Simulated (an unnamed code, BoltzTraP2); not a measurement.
# TlNO2: deformation potentials from strained cells

What does a small strain do to the gap and valleys of TlNO2? The cell was relaxed beforehand at this level; its volume lies 9.9 % under that of the starting entry.

Method: DFT PBEsol, scalar-relativistic, plane waves, PAW, in the unnamed code.

This is a report of a sequence of runs, with most program output left out.

### 1. The structure

Symmetry: P1, No. 1, triclinic system. Conventional cell: a = 3.430 Å, b = 4.489 Å, c = 4.493 Å, α = 101.00°, β = 90.70°, γ = 91.96°. Nearest to Tl lie 4 O at 2.81 to 2.84 Å. Nearest to N lie 2 O at 1.26 Å. Nearest to O lie 1 N at 1.26 Å. O has 1 N at 1.26 Å nearest. Farther neighbours and most contacts between anions are not listed.

Coordinates:

```cif
data_structure
_symmetry_space_group_name_H-M 'P1'
_symmetry_Int_Tables_number 1
_cell_length_a 3.4296
_cell_length_b 4.4894
_cell_length_c 4.4932
_cell_angle_alpha 101.003
_cell_angle_beta 90.700
_cell_angle_gamma 91.957
_cell_volume 67.86
loop_
_atom_site_label
_atom_site_type_symbol
_atom_site_symmetry_multiplicity
_atom_site_Wyckoff_symbol
_atom_site_fract_x
_atom_site_fract_y
_atom_site_fract_z
_atom_site_occupancy
Tl1 Tl 1 a 0.08654 0.94595 0.94811 1
N1 N 1 a 0.46688 0.43845 0.43812 1
O1 O 1 a 0.47702 0.40573 0.70954 1
O2 O 1 a 0.46955 0.70987 0.40424 1
```

### 2. Tighter thresholds

The runs that follow take small differences, which need a base closer to rest than an ordinary relaxation gives.

input.yaml reads:

```yaml
crystal:
  lattice:
    - [3.4259772225, 0.0022742578, -0.1579812432]
    - [0.1517056224, 4.4867706946, 0.0265541554]
    - [0.1480198703, 0.8269846048, 4.4139423851]
  atoms:
    - { symbol: Tl, position: [0.9134556712, 0.9459525569, 0.0518935744] }
    - { symbol: "N", position: [0.533120906, 0.4384470525, 0.5618820575] }
    - { symbol: O, position: [0.5229796468, 0.4057284555, 0.2904645384] }
    - { symbol: O, position: [0.530445776, 0.7098709351, 0.5957588298] }
kpoints:
  mp_grid: { grid: [8, 6, 6] }
hamiltonian:
  xc: pbesol
scf:
  occupations: { method: fixed }
output:
  forces: true
  stress: true
  eigenvalues: true
relax:
  adjacent_minimum: "off"
  f_tol: 0.001
  max_steps: 60
  cell: { stress_tol: 0.01 }
```

The run is started by

```
dft run input.yaml --threads 2 --pin off --max-ram 5120MiB --backend cpu --events-out ev --progress --plain --runs-dir out
```

Wall time 60 s (2 threads of AMD EPYC 9R45, shared host); peak memory 0.58 GiB; 2 min of CPU time.

Step by step (22 of 23):

```
step  energy less that of the first step (eV)  largest force component (eV/Å)  pressure (GPa)  volume (Å³)
   1                                   0.0000                          0.0039            0.01        67.86
   2                                  -0.0001                          0.0055            0.00        67.85
   3                                  -0.0001                          0.0170            0.01        67.85
   4                                  -0.0001                          0.0020            0.00        67.85
   5                                   0.0000                          0.0026           -0.01        67.89
   6                                  -0.0001                          0.0127            0.02        67.87
   7                                  -0.0001                          0.0034            0.01        67.87
   8                                  -0.0001                          0.0015            0.00        67.88
   9                                  -0.0001                          0.0009            0.00        67.88
 10*                                   0.0000                          0.0012            0.00        67.88
  11                                   0.0001                          0.0203            0.02        67.81
  13                                   0.0001                          0.0038            0.00        67.88
  14                                   0.0002                          0.0037           -0.01        67.90
  15                                   0.0001                          0.0043            0.00        67.88
  16                                   0.0001                          0.0013            0.00        67.88
  17                                   0.0001                          0.0003            0.00        67.89
 18*                                  -0.0001                          0.0004            0.00        67.89
  19                                   0.0000                          0.0023            0.00        67.91
  20                                   0.0001                          0.0047            0.00        67.92
  21                                   0.0001                          0.0016            0.00        67.91
  22                                   0.0001                          0.0006            0.00        67.91
 23*                                   0.0000                          0.0007            0.00        67.91
```

Relaxation steps marked * repeat the geometry before them on a plane-wave basis chosen anew for their cell, so energy and pressure can jump there. Other such steps can lie between the rows shown. Relaxation steps 3, 11, 20 were tried and not accepted.

```
     cell as run  before  after  change
           a (Å)   3.430  3.430  +0.0 %
           b (Å)   4.489  4.493  +0.1 %
           c (Å)   4.493  4.493  +0.0 %
           α (°)   79.00  78.98  -0.0 %
           β (°)   90.70  91.31  +0.7 %
           γ (°)   88.04  88.39  +0.4 %
volume (Å³/atom)   16.96  16.98  +0.1 %
```

The atoms that moved most (Å, as changes of fractional coordinates times the final cell):

```
atom      dx      dy      dz  length
  O3   0.011  -0.002  -0.002   0.011
  O4  -0.010  -0.001  -0.003   0.010
 Tl1  -0.003   0.003   0.006   0.007
```

The relaxed structure:

```cif
data_structure
_symmetry_space_group_name_H-M 'P 1'
_symmetry_Int_Tables_number 1
_cell_length_a 3.4301
_cell_length_b 4.4926
_cell_length_c 4.4932
_cell_angle_alpha 78.984
_cell_angle_beta 91.314
_cell_angle_gamma 88.391
_cell_volume 67.91
loop_
_atom_site_label
_atom_site_type_symbol
_atom_site_fract_x
_atom_site_fract_y
_atom_site_fract_z
_atom_site_occupancy
Tl1 Tl 0.91259 0.94633 0.05313 1
N2 N 0.53361 0.43847 0.56162 1
O3 O 0.52623 0.40535 0.29022 1
O4 O 0.52757 0.70985 0.59503 1
```

Numbers from this step:

- free energy: -12792.5138 eV
- pressure: 7.19e-4 GPa
- energy per atom: -3198.1284 eV
- volume per atom: 16.98 Å³
- VBM k: 0, -0.5, -0.5
- CBM k: -0.5, -0.5, -0.5
- gap on the ground-state mesh: 1.001 eV
- direct gap on the ground-state mesh: 1.830 eV

The cell grew by 0.1 % in volume. From the first step to the last the energy fell by 0.000 eV, across changes of basis, and the largest move was 0.011 Å (O3).

### 3. Effective masses

The curvature is taken from levels at small steps around each extremum, in 13 directions and at two step lengths.

input.yaml reads:

```yaml
crystal:
  lattice:
    - [3.4256613677, -0.0079811074, -0.1747392178]
    - [0.138154157, 4.4903985032, 0.0271087882]
    - [0.1239616515, 0.828562391, 4.4144310182]
  atoms:
    - { symbol: Tl, position: [0.9125863801, 0.9463284073, 0.0531305454] }
    - { symbol: "N", position: [0.5336092233, 0.4384675745, 0.5616232614] }
    - { symbol: O, position: [0.5262344409, 0.4053490446, 0.2902161528] }
    - { symbol: O, position: [0.5275719557, 0.7098539735, 0.5950290404] }
kpoints:
  mp_grid: { grid: [8, 6, 6] }
hamiltonian:
  xc: pbesol
scf:
  occupations: { method: gaussian, width: 0.01 }
  n_extra_bands: 10
output:
  eigenvalues: true
  eigenstates:
    kpoints:
      - [-0.5, -0.5, -0.5]
      - [-0.495638312, -0.499824097, -0.499842167]
      - [-0.500010162, -0.494282647, -0.498945042]
      - [-0.500222485, -0.499965484, -0.494379372]
      - [-0.496923007, -0.495832839, -0.499142427]
      - [-0.496908636, -0.503918397, -0.500634364]
      - [-0.497073142, -0.499851211, -0.495914011]
      - [-0.496758501, -0.499900024, -0.50386278]
      [... 98 more points cut here ...]
checkpoint:
  read: start.run
  write: ck
  compress: false
  write_wavefunctions: false
  write_every: 100000
```

Run time: 3.8 s. Hardware: 2 threads; peak memory 0.56 GiB.

This step gave:

```
energy per atom                 : -3198.1285 eV
gap                             : 1.001 eV
least direct gap at the extrema : 2.293 eV
```

Principal masses from central differences at 0.008 and 0.03 1/Å; none where several bands meet, where no mass tensor could be fitted or where the gap at the point is too small for a parabola. Band extrema:

```
      band  point    k1    k2    k3  valleys in the zone  degeneracy  E - E_VBM (eV)  direct gap there (eV)  m1 (m_e)  m2 (m_e)  m3 (m_e)  DOS mass of one valley (m_e)  conductivity mass (m_e)  non-parabolicity (1/eV)
conduction    R_2  -0.5  -0.5  -0.5                    1           1           1.001                  2.293     0.417      1.19      5.11                          1.37                    0.875                        -
   valence    T_2     0  -0.5  -0.5                    1           1               0                  2.416         -         -         -                             -                        -                        -
```

The refined gap is 1.001 eV, within a few meV of the value on the ground-state mesh. Spin–orbit coupling is left out, and with these heavy atoms it can move the edges and change the masses.

### 4. Strained cell: uniform, +0.5 %

Uniform scaling of the cell gives the volume potentials and the stiffness against it.

The cell differs from the one that the last finished run ended in (a 3.430 → 3.447 Å, b 4.493 → 4.515 Å, c 4.493 → 4.516 Å).

input.yaml reads:

```yaml
crystal:
  lattice:
    - [3.4427896745, -0.0080210129, -0.1756129138]
    - [0.1388449278, 4.5128504957, 0.0272443322]
    - [0.1245814598, 0.8327052029, 4.4365031733]
  atoms:
    - { symbol: Tl, position: [0.9125863801, 0.9463284073, 0.0531305454] }
    - { symbol: "N", position: [0.5336092233, 0.4384675745, 0.5616232614] }
    - { symbol: O, position: [0.5262344409, 0.4053490446, 0.2902161528] }
    - { symbol: O, position: [0.5275719557, 0.7098539735, 0.5950290404] }
kpoints:
  mp_grid: { grid: [6, 6, 6] }
hamiltonian:
  xc: pbesol
scf:
  occupations: { method: gaussian, width: 0.01 }
  n_extra_bands: 7
output:
  forces: true
  stress: true
  eigenvalues: true
  eigenstates: { kpoints: [[0.5, 0.5, 0.5], [0.0, 0.5, 0.5]] }
  write_potential: true
  volumetric_format: npy
relax:
  adjacent_minimum: "off"
  f_tol: 0.002
  max_steps: 30
```

Elapsed: 24 s, on 2 threads; peak memory 0.54 GiB; 47 s of CPU time.

Relaxation path:

```
step  energy less that of the first step (eV)  largest force component (eV/Å)
   1                                   0.0000                          0.3552
   2                                  -0.0022                          0.1383
   3                                  -0.0014                          0.0633
   4                                  -0.0025                          0.0693
   5                                  -0.0027                          0.0145
   6                                  -0.0027                          0.0105
   7                                  -0.0027                          0.0349
   8                                  -0.0027                          0.0016
   9                                  -0.0027                          0.0016
  10                                  -0.0027                          0.0034
  11                                  -0.0027                          0.0009
```

Relaxation steps 3, 7, 10 were tried and not accepted.

The atoms that moved most (Å):

```
atom      dx      dy      dz  length
 Tl1  -0.027  -0.003   0.005   0.027
  O3   0.009   0.004   0.003   0.011
  O4   0.008  -0.004  -0.004   0.010
  N2   0.009   0.003  -0.003   0.010
```

The relaxed structure:

```cif
data_structure
_symmetry_space_group_name_H-M 'P 1'
_symmetry_Int_Tables_number 1
_cell_length_a 3.4473
_cell_length_b 4.5151
_cell_length_c 4.5157
_cell_angle_alpha 78.984
_cell_angle_beta 91.314
_cell_angle_gamma 88.391
_cell_volume 68.93
loop_
_atom_site_label
_atom_site_type_symbol
_atom_site_fract_x
_atom_site_fract_y
_atom_site_fract_z
_atom_site_occupancy
Tl1 Tl 0.90489 0.94553 0.05388 1
N2 N 0.53611 0.43917 0.56094 1
O3 O 0.52892 0.40611 0.29093 1
O4 O 0.53008 0.70918 0.59425 1
```

A gap read on the k-mesh alone can miss the band edges.

From the run's Fermi level; bands 1 to 15 are filled. Levels at the listed points:

```
 k1   k2   k3  band 13 (eV)  band 14 (eV)  band 15 (eV)  band 16 (eV)  band 17 (eV)  band 18 (eV)
0.5  0.5  0.5         -3.62        -2.207         -1.75         0.532         2.356         4.448
  0  0.5  0.5        -3.154        -2.394        -0.532         1.899         2.807         3.302
```

The pressure is -0.21 GPa.

### 5. Strained cell: uniform, -0.5 %

The same strain reversed: the difference of the two runs gives the linear term.

The cell differs from the one that the last finished run ended in (a 3.447 → 3.413 Å, b 4.515 → 4.470 Å, c 4.516 → 4.471 Å).

Edit input.yaml of step 4 so:

```diff
@@ -2,5 +2,5 @@
   lattice:
-    - [3.4427896745, -0.0080210129, -0.1756129138]
-    - [0.1388449278, 4.5128504957, 0.0272443322]
-    - [0.1245814598, 0.8327052029, 4.4365031733]
+    - [3.4085330608, -0.0079412019, -0.1738655217]
+    - [0.1374633862, 4.4679465107, 0.0269732443]
+    - [0.1233418433, 0.824419579, 4.3923588631]
   atoms:
```

It took 15 s on 2 threads; peak memory 0.54 GiB.

The steps of the relaxation:

```
step  energy less that of the first step (eV)  largest force component (eV/Å)
   1                                   0.0000                          0.3705
   2                                  -0.0022                          0.1319
   3                                  -0.0011                          0.1222
   4                                  -0.0027                          0.0404
   5                                  -0.0028                          0.0093
   6                                  -0.0028                          0.0006
   7                                  -0.0028                          0.0006
```

Relaxation step 3 was tried and not accepted.

The atoms that moved most (Å):

```
atom      dx      dy      dz  length
 Tl1   0.028   0.003  -0.005   0.029
  N2  -0.010  -0.003   0.004   0.011
  O3  -0.010  -0.004  -0.003   0.011
  O4  -0.009   0.004   0.004   0.010
```

The relaxed structure:

```xyz
4
Lattice="3.4085 -0.0079 -0.1739 0.1375 4.4679 0.0270 0.1233 0.8244 4.3924" Properties=species:S:1:pos:R:3 pbc="T T T"
Tl    3.2755    4.2677    0.0955
N     1.9384    2.4152    2.3894
O     1.8755    2.0420    1.1916
O     1.9606    3.6616    2.5449
```

From the run's Fermi level; bands 1 to 15 are filled. Levels at the listed points:

```
 k1   k2   k3  band 13 (eV)  band 14 (eV)  band 15 (eV)  band 16 (eV)  band 17 (eV)  band 18 (eV)
0.5  0.5  0.5        -3.478        -2.162        -1.839        0.4684         2.495         4.537
  0  0.5  0.5        -3.125        -2.365       -0.4684         1.932         2.871         3.374
```

The pressure is 0.24 GPa.

From the first step to the last the energy fell by 0.003 eV, and the largest move was 0.029 Å (Tl1).

### 6. Strained cell: along x, +0.5 %

A stretch along x gives the potentials and stresses for that axis.

The cell differs from the one that the last finished run ended in (a 3.413 → 3.447 Å, b 4.470 → 4.493 Å, c 4.471 → 4.493 Å).

Edit input.yaml of step 5 so:

```diff
@@ -2,5 +2,5 @@
   lattice:
-    - [3.4085330608, -0.0079412019, -0.1738655217]
-    - [0.1374633862, 4.4679465107, 0.0269732443]
-    - [0.1233418433, 0.824419579, 4.3923588631]
+    - [3.4427896745, -0.0079811074, -0.1747392178]
+    - [0.1388449278, 4.4903985032, 0.0271087882]
+    - [0.1245814598, 0.828562391, 4.4144310182]
   atoms:
```

Run time: 11 s. Hardware: 2 threads; peak memory 0.55 GiB; 22 s of CPU time.

Relaxation path:

```
step  energy less that of the first step (eV)  largest force component (eV/Å)
   1                                   0.0000                          0.0062
   2                                   0.0000                          0.0046
   3                                   0.0000                          0.0045
   4                                   0.0000                          0.0022
   5                                   0.0000                          0.0017
```

The relaxed structure:

```xyz
4
Lattice="3.4428 -0.0080 -0.1747 0.1388 4.4904 0.0271 0.1246 0.8286 4.4144" Properties=species:S:1:pos:R:3 pbc="T T T"
Tl    3.2714    4.2855    0.1015
N     1.9706    2.4302    2.3976
O     1.9070    2.0566    1.2000
O     1.9920    3.6766    2.5535
```

From the run's Fermi level; bands 1 to 15 are filled. Levels at the listed points:

```
 k1   k2   k3  band 13 (eV)  band 14 (eV)  band 15 (eV)  band 16 (eV)  band 17 (eV)  band 18 (eV)
0.5  0.5  0.5        -3.588        -2.192         -1.78        0.5066          2.43         4.461
  0  0.5  0.5        -3.157        -2.381       -0.5066         1.897         2.829          3.33
```

From the first step to the last the energy fell by 0.000 eV, and the largest move was 0.008 Å (Tl1).

### 7. Strained cell: along x, -0.5 %

The cell differs from the one that the last finished run ended in (a 3.447 → 3.413 Å).

Edit input.yaml of step 6 so:

```diff
@@ -2,5 +2,5 @@
   lattice:
-    - [3.4427896745, -0.0079811074, -0.1747392178]
-    - [0.1388449278, 4.4903985032, 0.0271087882]
-    - [0.1245814598, 0.828562391, 4.4144310182]
+    - [3.4085330608, -0.0079811074, -0.1747392178]
+    - [0.1374633862, 4.4903985032, 0.0271087882]
+    - [0.1233418433, 0.828562391, 4.4144310182]
   atoms:
```

Run time: 9.5 s. Hardware: 2 threads; peak memory 0.54 GiB.

Step by step:

```
step  energy less that of the first step (eV)  largest force component (eV/Å)
   1                                   0.0000                          0.0060
   2                                   0.0000                          0.0102
   3                                   0.0000                          0.0038
   4                                   0.0000                          0.0020
```

Relaxation step 2 was tried and not accepted.

The relaxed structure:

```xyz
4
Lattice="3.4085 -0.0080 -0.1747 0.1375 4.4904 0.0271 0.1233 0.8286 4.4144" Properties=species:S:1:pos:R:3 pbc="T T T"
Tl    3.2552    4.2870    0.0996
N     1.9454    2.4297    2.3983
O     1.8827    2.0560    1.2007
O     1.9666    3.6761    2.5540
```

From the run's Fermi level; bands 1 to 15 are filled. Levels at the listed points:

```
 k1   k2   k3  band 13 (eV)  band 14 (eV)  band 15 (eV)  band 16 (eV)  band 17 (eV)  band 18 (eV)
0.5  0.5  0.5        -3.513        -2.179        -1.804        0.4946          2.42         4.525
  0  0.5  0.5        -3.123        -2.378       -0.4946         1.934         2.849         3.345
```

First to last step the energy falls by 0.000 eV; the largest move, 0.008 Å, is that of Tl1.

### 8. Strained cell: along y, +0.5 %

A stretch along y gives the potentials and stresses for that axis.

The cell differs from the one that the last finished run ended in (a 3.413 → 3.430 Å, b 4.493 → 4.515 Å).

Edit input.yaml of step 7 so:

```diff
@@ -2,5 +2,5 @@
   lattice:
-    - [3.4085330608, -0.0079811074, -0.1747392178]
-    - [0.1374633862, 4.4903985032, 0.0271087882]
-    - [0.1233418433, 0.828562391, 4.4144310182]
+    - [3.4256613677, -0.0080210129, -0.1747392178]
+    - [0.138154157, 4.5128504957, 0.0271087882]
+    - [0.1239616515, 0.8327052029, 4.4144310182]
   atoms:
```

Wall time 20 s (2 threads); peak memory 0.55 GiB.

From the run's Fermi level; bands 1 to 15 are filled. Levels at the listed points:

```
 k1   k2   k3  band 13 (eV)  band 14 (eV)  band 15 (eV)  band 16 (eV)  band 17 (eV)  band 18 (eV)
0.5  0.5  0.5        -3.569        -2.195        -1.777        0.5131         2.387         4.483
  0  0.5  0.5         -3.14        -2.387       -0.5131         1.915         2.824         3.326
```

The relaxation ends 0.2 meV an atom lower, with a largest force component of 9.8e-5 eV/Å.

[end of part 1 of 2]

[Launcher and loader lines and one remark on files are left out of these logs.]

[Logs are printed without paths, hosts, clocks, repeated set-up lines and the standing remarks that a program may print on its own settings, such as how far it seeks lower states.]

[Hosts, paths, dates, database ids (printed as entryN), source tags and the programs' standing remarks are cut or masked in the printed files.]
